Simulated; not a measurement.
# Charge state +1 of H_O in MgO (Fm-3m)

One charge state (+1) of a hydrogen on a lattice site in MgO (Fm-3m), run in a cell of 64 host atoms with 1 O taken out and 1 H put in.

Method: plane-wave PAW DFT, PBE; relaxation and single points of a defect supercell at fixed charge in a uniform background.

**1. The starting structure**

The cell holds 64 atoms: 32 Mg, 31 O and 1 H. Cell: a = 8.507 Å, b = 8.507 Å, c = 8.507 Å, α = 90.0°, β = 90.0°, γ = 90.0°. It derives from MgO (space group Fm-3m). Nearest the centre at fractional (0.250, 0.500, 0.500): H31 at 0.00 Å, Mg57 at 2.13 Å, Mg28 at 2.13 Å, Mg27 at 2.13 Å, Mg25 at 2.13 Å, Mg12 at 2.13 Å, Mg19 at 2.13 Å, O32 at 3.01 Å. The cell carries charge +1.

Coordinates:

```xyz
64
Lattice="8.5074 0.0000 0.0000 0.0000 8.5074 0.0000 0.0000 0.0000 8.5074" Properties=species:S:1:pos:R:3 pbc="T T T"
Mg    0.0000    0.0000    0.0000
Mg    0.0000    2.1269    2.1269
Mg    2.1269    0.0000    2.1269
Mg    2.1269    2.1269    0.0000
O     0.0000    0.0000    2.1269
O     0.0000    2.1269    0.0000
O     2.1269    0.0000    0.0000
O     2.1269    2.1269    2.1269
Mg    0.0000    0.0000    4.2537
Mg    0.0000    2.1269    6.3806
Mg    2.1269    0.0000    6.3806
Mg    2.1269    2.1269    4.2537
O     0.0000    0.0000    6.3806
O     0.0000    2.1269    4.2537
O     2.1269    0.0000    4.2537
O     2.1269    2.1269    6.3806
Mg    0.0000    4.2537    0.0000
Mg    0.0000    6.3806    2.1269
Mg    2.1269    4.2537    2.1269
Mg    2.1269    6.3806    0.0000
O     0.0000    4.2537    2.1269
O     0.0000    6.3806    0.0000
O     2.1269    4.2537    0.0000
O     2.1269    6.3806    2.1269
Mg    0.0000    4.2537    4.2537
Mg    0.0000    6.3806    6.3806
Mg    2.1269    4.2537    6.3806
Mg    2.1269    6.3806    4.2537
O     0.0000    4.2537    6.3806
O     0.0000    6.3806    4.2537
H     2.1269    4.2537    4.2537
O     2.1269    6.3806    6.3806
Mg    4.2537    0.0000    0.0000
Mg    4.2537    2.1269    2.1269
Mg    6.3806    0.0000    2.1269
Mg    6.3806    2.1269    0.0000
O     4.2537    0.0000    2.1269
O     4.2537    2.1269    0.0000
O     6.3806    0.0000    0.0000
O     6.3806    2.1269    2.1269
Mg    4.2537    0.0000    4.2537
Mg    4.2537    2.1269    6.3806
Mg    6.3806    0.0000    6.3806
Mg    6.3806    2.1269    4.2537
O     4.2537    0.0000    6.3806
O     4.2537    2.1269    4.2537
O     6.3806    0.0000    4.2537
O     6.3806    2.1269    6.3806
Mg    4.2537    4.2537    0.0000
Mg    4.2537    6.3806    2.1269
Mg    6.3806    4.2537    2.1269
Mg    6.3806    6.3806    0.0000
O     4.2537    4.2537    2.1269
O     4.2537    6.3806    0.0000
O     6.3806    4.2537    0.0000
O     6.3806    6.3806    2.1269
Mg    4.2537    4.2537    4.2537
Mg    4.2537    6.3806    6.3806
Mg    6.3806    4.2537    6.3806
Mg    6.3806    6.3806    4.2537
O     4.2537    4.2537    6.3806
O     4.2537    6.3806    4.2537
O     6.3806    4.2537    4.2537
O     6.3806    6.3806    6.3806
```

Known beforehand: the electronic dielectric constant, 3.24, and the static one, 11.19, computed on the host (DFPT, PBE).

The cell's shortest repeat is 8.5 Å.

**2. Geometry, PBE**

Random displacements of about 0.05 Å break the site symmetry at the start, so that the relaxation can reach a distorted minimum if there is one. Forces are taken at the zone centre alone. The cell holds 1 electron fewer than the neutral one, with a uniform background that keeps it neutral on the whole.

Input file qp1.relax_smeared/input.yaml:

```yaml
crystal:
  lattice:
    - [4.2537018, 0.0, 0.0]
    - [0.0, 4.2537018, 0.0]
    - [0.0, 0.0, 4.2537018]
  atoms:
    - { symbol: Mg, position: [0.0, 0.0, 0.0] }
    - { symbol: Mg, position: [0.0, 0.5, 0.5] }
    - { symbol: Mg, position: [0.5, 0.0, 0.5] }
    - { symbol: Mg, position: [0.5, 0.5, 0.0] }
    - { symbol: O, position: [0.0, 0.0, 0.5] }
    - { symbol: O, position: [0.0, 0.5, 0.0] }
    - { symbol: O, position: [0.5, 0.0, 0.0] }
    - { symbol: O, position: [0.5, 0.5, 0.5] }
  supercell: [2, 2, 2]
  defects: [{ substitution: { at: 30, symbol: H } }]
total_charge: 1
basis:
  ecutwfc: 420
  xc_grid: 2
hamiltonian:
  xc: pbe
kpoints:
  mp_grid: { grid: [1, 1, 1] }
scf:
  occupations: { method: fermi_dirac, width: 0.01 }
  max_iter: 60
output:
  forces: true
  charged_corrections: { epsilon: 3.24, static_epsilon: 11.19 }
relax:
  f_tol: 0.01
  max_steps: 80
  random_displacement: { amplitude: 0.05, seed: 7 }
checkpoint:
  write: "../qp1.relax_smeared.run"
  compress: false
  write_wavefunctions: true
  write_every: 100000
```

Launch:

```
dft run input.yaml --threads 4 --pin off --max-ram 7536MiB --backend cpu --events-out ev --progress --plain --runs-dir out
```

Numbers of over 12 decimals in the logs are rounded to 6 here.

What it wrote:

```text
[... repeated set-up lines and file paths are left out, and long positions are rounded to six places ...]
Engine: dft, x86_64-unknown-linux-gnu
Pseudopotentials: kind: paw
Pseudopotential: Mg, paw, valence charge 10, recommended cutoff 420 eV (normal), Mg.paw
Pseudopotential: O, paw, valence charge 6, recommended cutoff 420 eV (normal), O.paw
Pseudopotential: H, paw, valence charge 1, recommended cutoff 420 eV (normal), H.paw
Functional definition: PBE
  parameter kappa = 0.804
  parameter beta = 0.066725
  exchange = pbe_x(kappa = kappa, mu = beta*pi^2/3)
  correlation = pbe_c(beta = beta)
Crystal: 64 atoms, lattice volume = 615.731 Å³
Basis set: ecut = 420 eV, 12053 PW (Γ), exchange–correlation on 120×120×120 points (8 copies of the dense FFT grid, shifted against one another)
Bands: 317, of which v1, the nominal top of the filled ones, is band 253 counted from 1 (252 counted from 0)
Symmetry: 1 space group operations
k-points: 1
Non-local potential: Mg, projectors of the file, l = 0: 3, l = 1: 2, l = 2: 1
Non-local potential: O, projectors of the file, l = 0: 2, l = 1: 2, l = 2: 1
Non-local potential: H, projectors of the file, l = 0: 2, l = 1: 1
PAW form: soft (Blöchl's): semilocal exchange-correlation on the pseudo side does not see the compensation charge
PAW one-centre angular grid: Mg, 110 points (default); XC on 64 Gauss nodes
PAW one-centre angular grid: O, 110 points (default); XC on 64 Gauss nodes
PAW one-centre angular grid: H, 110 points (default); XC on 64 Gauss nodes
Initial density: superposition of atomic densities (neutral atoms scaled as one to the charged cell's electrons: chi_scale 0, normalization atom), corrected by the library's trained network
Initial wavefunctions: pseudopotential atomic-orbital guess
Functional: x = pbe(κ = 0.804, μ = 0.219515), c = pbe(β = 0.066725)
SCF iter   1: F=—  HF=-79266.930480 eV  |F-HF|=—  |Δ(HF+E_count)|=         —  Δρ=6.71e-3  dr2=3.68e-1  ethr=1.77e-3  ⟨swp⟩=6.0  Hψ=1338  notcnv=0  defer=9
preconditioner: auto → Resta (q_TF=auto, 2.640 Å⁻¹)  ε∞=3.4  [insulator: Δε(μ)=4.624 eV  Ē_g=15.380 eV  σ=0.010 eV  W_gap=1.00  n_scr=178 (ndim 8)  ℏωp=23.7 eV  f_vac=0.000  D(μ)=0.00/eV (n_scr^D=0)  ε∞_Penn≈3.4]
SCF iter   2: F=—  HF=-79266.834001 eV  |F-HF|=—  |Δ(HF+E_count)|=   9.65e-2  Δρ=3.02e-3  dr2=1.13e-1  ethr=7.27e-5  ⟨swp⟩=2.0  Hψ=369  notcnv=0  defer=60
SCF iter   3: F=—  HF=-79266.797189 eV  |F-HF|=—  |Δ(HF+E_count)|=   3.68e-2  Δρ=7.24e-4  dr2=6.22e-3  ethr=2.23e-5  ⟨swp⟩=3.0  Hψ=485  notcnv=0  defer=60
SCF iter   4: F=—  HF=-79266.795385 eV  |F-HF|=—  |Δ(HF+E_count)|=   1.80e-3  Δρ=2.26e-4  dr2=2.77e-4  ethr=1.23e-6  ⟨swp⟩=2.0  Hψ=590  notcnv=0  defer=60
SCF iter   5: F=—  HF=-79266.787353 eV  |F-HF|=—  |Δ(HF+E_count)|=   8.03e-3  Δρ=5.11e-5  dr2=1.30e-5  ethr=5.48e-8  ⟨swp⟩=2.0  Hψ=510  notcnv=0  defer=60
SCF iter   6: F=-79266.787352 eV  HF=-79266.787352 eV  |F-HF|=1.11e-7  |Δ(HF+E_count)|=   2.91e-7  Δρ=1.52e-5  dr2=1.16e-6  ethr=4.94e-10  ⟨swp⟩=4.0  Hψ=1049  notcnv=0
SCF 1 converged in 6 iterations: F = -79266.787352 eV  dr2 = 1.16e-6
  greatest PAW one-centre occupation: 1.000 electrons in one spin orbital (limit 2), on the Mg atom at site 42 (counted from 0), in its partial waves of l = 0
relax step   1: F+E_penalty+E_count = -79266.78735232 eV  Δ(F+E_penalty+E_count) = +0.000e0 eV  max|allowed force component| = 1.974e0 eV/Å  Δτ_max = 0.0000 Å  (6 SCF iters, dr2 threshold 2.50e-6 eV, accepted)
[... the SCF cycles and remarks between the steps are left out from here to the last step ...]
relax step   2: F+E_penalty+E_count = -79267.92592744 eV  Δ(F+E_penalty+E_count) = -1.139e0 eV  max|allowed force component| = 5.573e-1 eV/Å  Δτ_max = 0.1139 Å  (6 SCF iters, dr2 threshold 1.00e-4 eV, accepted)
relax step   3: F+E_penalty+E_count = -79268.27871408 eV  Δ(F+E_penalty+E_count) = -3.528e-1 eV  max|allowed force component| = 3.794e-2 eV/Å  Δτ_max = 0.0509 Å  (5 SCF iters, dr2 threshold 1.94e-5 eV, accepted)
SCF iter   1: F=—  HF=-79268.291075 eV  |F-HF|=—  |Δ(HF+E_count)|=         —  Δρ=4.19e-4  dr2=6.77e-4  ethr=1.42e-6  ⟨swp⟩=5.0  Hψ=749  notcnv=0  defer=60
SCF iter   2: F=—  HF=-79268.290981 eV  |F-HF|=—  |Δ(HF+E_count)|=   9.34e-5  Δρ=2.26e-4  dr2=2.05e-4  ethr=1.34e-7  ⟨swp⟩=1.0  Hψ=365  notcnv=0  defer=60
SCF iter   3: F=—  HF=-79268.290944 eV  |F-HF|=—  |Δ(HF+E_count)|=   3.77e-5  Δρ=8.72e-5  dr2=3.58e-5  ethr=4.04e-8  ⟨swp⟩=2.0  Hψ=478  notcnv=0  defer=60
SCF iter   4: F=—  HF=-79268.279667 eV  |F-HF|=—  |Δ(HF+E_count)|=   1.13e-2  Δρ=3.33e-5  dr2=2.55e-6  ethr=7.08e-9  ⟨swp⟩=2.0  Hψ=510  notcnv=0  defer=60
SCF iter   5: F=—  HF=-79268.279669 eV  |F-HF|=—  |Δ(HF+E_count)|=   1.62e-6  Δρ=1.23e-5  dr2=5.49e-7  ethr=5.05e-10  ⟨swp⟩=2.0  Hψ=504  notcnv=0  defer=60
SCF iter   6: F=-79268.279669 eV  HF=-79268.279669 eV  |F-HF|=4.15e-8  |Δ(HF+E_count)|=   2.54e-7  Δρ=3.79e-6  dr2=3.97e-8  ethr=1.98e-11  ⟨swp⟩=2.0  Hψ=953  notcnv=0
SCF 4 converged in 6 iterations: F = -79268.279669 eV  dr2 = 3.97e-8
relax step   4: F+E_penalty+E_count = -79268.27966909 eV  Δ(F+E_penalty+E_count) = -9.550e-4 eV  max|allowed force component| = 2.582e-3 eV/Å  Δτ_max = 0.0052 Å  (6 SCF iters, accepted)
NSCF: frozen V_eff on 1 k-points
the band table was solved once a step of the walk had ended and its energy, with any forces and stress, was formed, with the checks that follow a solve (1173 applications of the Hamiltonian). They found nothing against the state; [...]
SCF converged after 6 iterations
Free energy (F): -79268.279669 eV
Harris-Foulkes:  -79268.279669 eV  (|F-HF|=4.15e-8)
Internal energy: -79268.279669 eV  (E = F + TS)
E sigma→0 (E₀):  -79268.279669 eV
Fermi energy:    10.020814 eV
--- Per-component energies (eV) ---
  E_band       = -9602.405257
  E_kinetic    = 7985.271761
  E_local      = -52184.870709  (includes V_loc(G=0)·N_el)
  E_nonlocal   = 4520.200440
  E_hartree    = 18131.727659
  E_xc         = -3285.863124
  E_vxc        = -4210.330527  (∫ρ·V_xc dr)
  E_paw        = -14247.244264  (= ΣΔE_a)
  E_vpaw       = -1976.174375  (= ΣTr[D̂ρ^β])
  E_aug_tail   = 0.075419  (compensation charges beyond the density's cutoff)
  E_ewald      = -40187.576851
  E_smearing   = -0.000000  (= −TS)
  E_closure    = 0.000000  (closes the sum)
  E_deformation_potential = 17.707903  (in the stress; not in F)
  Σ components = -79268.279669   (vs F -79268.279669, Δ=0.00e0)
--- Forces (eV/Å), atoms counted from 1 ---
  atom   1  Mg    -0.00038467     0.00000172     0.00035763
  atom   2  Mg    -0.00072849    -0.00063047    -0.00124674
  [... 9 atoms left out ...]
  atom  12  Mg    -0.00028560     0.00194906     0.00003975
  [... 6 atoms left out ...]
  atom  19  Mg     0.00064194     0.00018055     0.00216903
  [... 5 atoms left out ...]
  atom  25  Mg     0.00251841     0.00000443     0.00024350
  [... 1 atom left out ...]
  atom  27  Mg     0.00046237     0.00032855    -0.00234644
  atom  28  Mg    -0.00051819    -0.00258696     0.00014863
  [... 1 atom left out ...]
  atom  30  O      0.00089793    -0.00088773    -0.00021236
  atom  31  H     -0.00048798     0.00002337    -0.00018673
  atom  32  O     -0.00017154    -0.00098412    -0.00104446
  [... 20 atoms left out ...]
  atom  53  O     -0.00117894     0.00011701     0.00117955
  [... 3 atoms left out ...]
  atom  57  Mg    -0.00248756    -0.00031892    -0.00002171
  [... 7 atoms left out ...]
  max |Σ_I F_I| component: 4.11e-4 eV/Å
--- Charged-cell corrections in eV (Makov–Payne, q = +1.000 e, ε = 11.190) ---
  F (periodic)     = -79268.279669  (uncorrected; the corrections below are reported, never added to it)
  E_corr1          = +0.214585  (monopole, q²α_M/2εL)
  F Makov-Payne    = -79268.065084  (F + E_corr1; no measured alignment; for a localised charge, not one spread in a band: unchecked)
  no potential alignment in this run, which stands beside a crystal: run the host's input off dft write-host-input, and read the two finished runs by dft place-levels (neither reads a slab, a wire or a sheet, whose cell leaves a vacuum)
--- Band table (eV) ---
  k-point 0: bands = ["-64.8692", "-64.8678", "-64.8678", "-64.8677", [... 309 left out ...] "19.5437", "19.5438", "19.5439", "19.5941"]
--- Relaxed structure (4 steps of the walk, 4 accepted, 0 SCFs on fresh bases) ---
  F+E_penalty+E_count = -79268.27966909 eV   max|allowed force component| = 2.582e-3 eV/Å
  atoms:
    - { symbol: Mg, position: [-0.000162, -0.000632, -0.000104] }
    - { symbol: Mg, position: [0.000499, 0.249371, 0.249910] }
    [... 9 atoms left out ...]
    - { symbol: Mg, position: [0.250505, 0.238422, 0.499903] }
    [... 6 atoms left out ...]
    - { symbol: Mg, position: [0.250485, 0.499363, 0.238951] }
    [... 5 atoms left out ...]
    - { symbol: Mg, position: [-0.010459, 0.499369, 0.499898] }
    [... 1 atom left out ...]
    - { symbol: Mg, position: [0.250491, 0.499362, 0.760854] }
    - { symbol: Mg, position: [0.250503, 0.760324, 0.499905] }
    [... 1 atom left out ...]
    - { symbol: O, position: [0.003419, 0.746446, 0.499903] }
    - { symbol: H, position: [0.250516, 0.499363, 0.499911] }
    - { symbol: O, position: [0.250498, 0.746444, 0.746983] }
    [... 20 atoms left out ...]
    - { symbol: O, position: [0.497574, 0.499365, 0.252823] }
    [... 3 atoms left out ...]
    - { symbol: Mg, position: [0.511451, 0.499368, 0.499907] }
    [... 7 atoms left out ...]
```

It took 6.2 s on 4 threads of AMD EPYC 9R45 (Zen 5), shared host; peak memory 0.96 GiB; 21 s of CPU time.

The steps of the relaxation:

```csv
step,energy less that of the first step (eV),largest force component (eV/Å)
1,0.0000,1.9737
2,-1.1386,0.5573
3,-1.4914,0.0379
4,-1.4923,0.0026
```

The atoms that moved most (Å, from the sites as typed, ahead of the random displacement, the mean shift of all atoms taken out):

```csv
atom,dx,dy,dz,length
Mg28,0.000,0.093,0.000,0.093
Mg57,0.093,0.000,0.000,0.093
Mg25,-0.093,0.000,0.000,0.093
Mg27,0.000,0.000,0.093,0.093
Mg19,0.000,0.000,-0.093,0.093
Mg12,0.000,-0.093,0.000,0.093
O14,0.025,0.025,0.000,0.035
O24,0.000,-0.025,0.025,0.035
```

The largest force component ends at 0.0026 eV/Å, within the tolerance of 0.01 eV/Å. The energy fell by 1.49 eV, counted from the randomly displaced start.

Neighbours of H31 at the end:

```csv
atom,distance (Å)
Mg57,2.220
Mg12,2.220
Mg27,2.220
Mg19,2.220
Mg28,2.220
Mg25,2.220
O61,2.973
O62,2.973
O46,2.973
O53,2.973
O16,2.973
O32,2.973
O24,2.973
O14,2.973
O29,2.973
O8,2.973
```

(Continued in part 2 of 2.)

[Logs are printed without paths, hosts, clocks, repeated set-up lines and the standing remarks that a program may print on its own settings, such as how far it seeks lower states.]

[Hosts, paths, dates, database ids (printed as entryN), source tags and the programs' standing remarks are cut or masked in the printed files.]

[A defect's name tells the site on which it was built; relaxed atoms can leave that site.]

[For some hosts the program warned that the k-mesh of the response run may be too coarse for force constants and the static dielectric constant; such warnings are not shown here.]
